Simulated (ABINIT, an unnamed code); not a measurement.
## How the form of the self-energy moves the gap of ZnGa2S4 (P-42m)

Wanted: the gap of ZnGa2S4 (P-42m) under several approximations, with cost.

Program: ABINIT 10.8.3. Level of theory: LDA and many-body steps on it, plane waves. Results are calculated unless marked as measured.

Most raw output is cut from this account.

**1. Set-up**

It takes space group P-42m (No. 111, tetragonal). Conventional cell: a = 5.195 Å, b = 5.195 Å, c = 5.369 Å, α = 90.00°, β = 90.00°, γ = 90.00°. Nearest to Zn lie 4 S at 2.33 Å. Nearest to Ga lie 4 S at 2.29 Å. S has 2 Ga at 2.29 Å and 1 Zn at 2.33 Å nearest. Farther neighbours and most contacts between anions are not listed.

The cell and positions are those that the Materials Project relaxed with its own functionals (PBE, PBE+U or r2SCAN), kept fixed.

**2. Empty states on the mesh, 2×2×2 mesh, 407 bands**

This step: ABINIT 10.8.3; DFT, LDA, plane waves, norm-conserving pseudopotentials.

The sums over transitions need many empty states on a uniform mesh; this step solves for them.

run.abi

```
acell 3*1.0 Angstrom
rprim 
  5.194523920000 0.000000000000 0.000000000000
  0.000000000000 5.194523920000 0.000000000000
  0.000000000000 0.000000000000 5.368694140000
ntypat 3
znucl 30 31 16
natom 7
typat 1 2 2 3 3 3 3
xred 
  0.000000000000 0.000000000000 0.000000000000
  0.000000000000 0.500000000000 0.500000000000
  0.500000000000 0.000000000000 0.500000000000
  0.737674620000 0.737674620000 0.244756070000
  0.262325380000 0.262325380000 0.244756070000
  0.262325380000 0.737674620000 0.755243930000
  0.737674620000 0.262325380000 0.755243930000
pp_dirpath "pseudos"
pseudos "Zn.upf, Ga.upf, S.upf"
ecut 45
ngkpt 2 2 2
nshiftk 1
shiftk 0 0 0
kptopt 1
chksymbreak 0
iscf -2
irdden 1
istwfk *1
nband 407
nbdbuf 36
tolwfr 1e-09
nstep 60
prtvol 0
indata_prefix "in"
outdata_prefix "out"
tmpdata_prefix "tmp"
```

Started as:

```console
$ OMP_NUM_THREADS=1 mpirun -n 4 abinit run.abi > log
```

The job ended after 11 min (4 MPI ranks of Arm Neoverse V2, shared host; peak memory 1 GiB; 42 min of CPU time).

Numbers from this step:

```yaml
gap: 1.823 eV
k_of_the_valence_top: 0, 0, 0
k_of_the_conduction_bottom: 0, 0, 0
least_direct_gap: 1.823 eV
k_points_computed: 6
lowest_point_of_the_top_converged_band_above_the_valence_top: 90.9356 eV
```

On this mesh the gap is 1.823 eV.

The density comes from a self-consistent run that is not shown.

**3. Screening, 2×2×2 mesh, 177 bands, screening to 141.5 eV**

The RPA dielectric matrix is built and inverted for each q.

This step: RPA screening on LDA, plane waves, norm-conserving pseudopotentials.

Edit run.abi of step 2 so:

```diff
@@ -25,10 +25,11 @@
 chksymbreak 0
-iscf -2
-irdden 1
 istwfk *1
-nband 407
-nbdbuf 36
-tolwfr 1e-09
-nstep 60
-prtvol 0
+occopt 1
+irdwfk 1
+optdriver 3
+nband 177
+ecuteps 5.2
+inclvkb 2
+awtr 1
+symchi 1
 indata_prefix "in"
```

The job ended after 2.9 min (4 MPI ranks; peak memory 3.1 GiB; 12 min of CPU time).

Numbers from this step:

- ε∞ with local fields, on this mesh, along the program's q direction: 9.450
- the same without local fields: 10.76
- plasma frequency: 28.61 eV
- plane waves in the screening matrix: 539

Local fields lower ε∞ by 12 %. On a Γ-centred mesh this coarse the value itself is usually too large, while a short band sum pulls it down.

**4. G0W0, Godby-Needs plasmon pole**

The self-energy is evaluated for the states that the input lists, and the levels follow from it, in one-shot runs by the linearised quasiparticle equation.

This step: G0W0 on LDA, plane waves, norm-conserving pseudopotentials.

Edit run.abi of step 3 so:

```diff
@@ -28,8 +28,15 @@
 irdwfk 1
-optdriver 3
+optdriver 4
 nband 177
+gwcalctyp 0
+ecutsigx 45
+symsigma 1
+nkptgw 1
+kptgw 
+  0.0000000000 0.0000000000 0.0000000000
+bdgw 
+  42 45
 ecuteps 5.2
-inclvkb 2
-awtr 1
-symchi 1
+irdscr 1
+ppmodel 1
 indata_prefix "in"
```

Elapsed: 17 s, on 4 MPI ranks; peak memory 2.1 GiB.

Numbers from this step:

```yaml
g0w0_gap_on_the_points_computed: 3.245 eV
starting_gap_on_the_mesh: 1.823 eV
k_of_the_valence_top: 0, 0, 0
k_of_the_conduction_bottom: 0, 0, 0
z_at_the_valence_top: 0.78
z_at_the_conduction_bottom: 0.802
least_direct_g0w0_gap_on_the_computed_points: 3.245 eV
```

The gap on the mesh goes from 1.82 eV to 3.25 eV, a correction of +1.42 eV.

**5. G0W0, Engel-Farid plasmon pole**

Edit run.abi of step 4 so:

```diff
@@ -40,3 +40,3 @@
 irdscr 1
-ppmodel 1
+ppmodel 4
 indata_prefix "in"
```

Run time: 12 s. Hardware: 4 MPI ranks; peak memory 1.7 GiB; 48 s of CPU time.

Numbers from this step:

| Item | Value |
| --- | --- |
| G0W0 gap on the points computed | 3.247 eV |
| starting gap on the mesh | 1.823 eV |
| k of the valence top | 0, 0, 0 |
| k of the conduction bottom | 0, 0, 0 |
| Z at the valence top | 0.792 |
| Z at the conduction bottom | 0.816 |
| least direct G0W0 gap on the computed points | 3.247 eV |

Against G0W0 in ABINIT (2×2×2 mesh, 177 bands, screening to 141.5 eV, Godby-Needs plasmon pole), the gap moves by +0.002 eV.

**6. G0W0, Hybertsen-Louie plasmon pole**

Edit run.abi of step 5 so:

```diff
@@ -40,3 +40,3 @@
 irdscr 1
-ppmodel 4
+ppmodel 2
 indata_prefix "in"
```

Run time: 16 s. Hardware: 4 MPI ranks; peak memory 2.1 GiB.

This step gave:

```yaml
g0w0_gap_on_the_points_computed: 3.291 eV
starting_gap_on_the_mesh: 1.823 eV
k_of_the_valence_top: 0, 0, 0
k_of_the_conduction_bottom: 0, 0, 0
least_direct_g0w0_gap_on_the_computed_points: 3.291 eV
```

Against G0W0 in ABINIT (2×2×2 mesh, 177 bands, screening to 141.5 eV, Godby-Needs plasmon pole), the gap moves by +0.046 eV.

**7. One-shot Hartree-Fock**

This step: one-shot Hartree-Fock on LDA, plane waves, norm-conserving pseudopotentials.

Edit run.abi of step 6 so:

```diff
@@ -29,4 +29,4 @@
 optdriver 4
-nband 177
-gwcalctyp 0
+nband 47
+gwcalctyp 5
 ecutsigx 45
@@ -38,5 +38,4 @@
   42 45
-ecuteps 5.2
-irdscr 1
-ppmodel 2
+ixc_sigma 40
+fftgw 31
 indata_prefix "in"
```

The job ended after 3.8 s (4 MPI ranks; peak memory 1.4 GiB; 15 s of CPU time).

Numbers from this step:

```yaml
quasiparticle_gap_on_the_points_computed: 9.42 eV
starting_gap_on_the_mesh: 1.823 eV
k_of_the_valence_top: 0, 0, 0
k_of_the_conduction_bottom: 0, 0, 0
least_direct_quasiparticle_gap_on_the_computed_points: 9.42 eV
```

Against G0W0 in ABINIT (2×2×2 mesh, 177 bands, screening to 141.5 eV, Godby-Needs plasmon pole), the gap moves by +6.175 eV.

**8. The runs together**

Times are wall times on 4 MPI ranks of Arm Neoverse V2, shared host, good to a factor of about two. A run's time includes the screening step that it read.

```csv
run,mesh,bands,screening cutoff (eV),DFT gap (eV),gap on the mesh (eV),direct (eV),ε∞ used,time
"G0W0, Godby-Needs plasmon pole",2×2×2,177,141.5,1.823,3.245,3.245,9.45,3.2 min
"G0W0, Engel-Farid plasmon pole",2×2×2,177,141.5,1.823,3.247,3.247,9.45,3.1 min
"G0W0, Hybertsen-Louie plasmon pole",2×2×2,177,141.5,1.823,3.291,3.291,9.45,3.2 min
one-shot Hartree-Fock,2×2×2,-,-,1.823,9.420,9.420,-,3.8 s
```

**9. What came out**

| Quantity | Value |
| --- | --- |
| G0W0, Godby-Needs plasmon pole | 3.245 eV |
| G0W0, Engel-Farid plasmon pole | 3.247 eV |
| G0W0, Hybertsen-Louie plasmon pole | 3.291 eV |
| one-shot Hartree-Fock | 9.420 eV |
| known limits | not at the basis limit; no spin-orbit coupling; coarse k mesh |

What this shows: G0W0, Engel-Farid plasmon pole: +0.002 eV against G0W0, Godby-Needs plasmon pole. G0W0, Hybertsen-Louie plasmon pole: +0.046 eV against G0W0, Godby-Needs plasmon pole. One-shot Hartree-Fock: +6.175 eV against G0W0, Godby-Needs plasmon pole. Bare exchange alone opens the gap to 9.42 eV; against G0W0, correlation takes back 6.17 eV. Bands and cutoff are finite, so the gap is not at the basis limit. The miss can reach some tenths of an eV and take either sign; the mesh is an error of its own. In the G0W0 runs levels were corrected at 1 k point alone, so a gap called «on the mesh» is the least over those, and an edge elsewhere would be missed. The 2×2×2 mesh is coarse for this cell, which bears on the long-range parts of exchange and screening. The many-body steps are scalar-relativistic: spin-orbit coupling is not in them.

[Paths, hosts, dates, memory and timing lines, banners, echoed tables and standing remarks are left out of the program output.]

[Logs are printed without paths, hosts, clocks, repeated set-up lines and the standing remarks that a program may print on its own settings, such as how far it seeks lower states.]

[Runs of the session that timed out or met a known fault of the program may be left out.]

[Hosts, paths, dates, database ids (printed as entryN), source tags and the programs' standing remarks are cut or masked in the printed files.]

[G0W0 gaps are taken among the corrected bands and points alone; a level outside them can change the order at an edge.]

[Where the unnamed code stands beside ABINIT at settings called matched, ABINIT's density can come from a denser mesh and the files from another edition; pairs whose starting gaps differed by over 0.03 eV were left out, so agreement reads better than it is.]
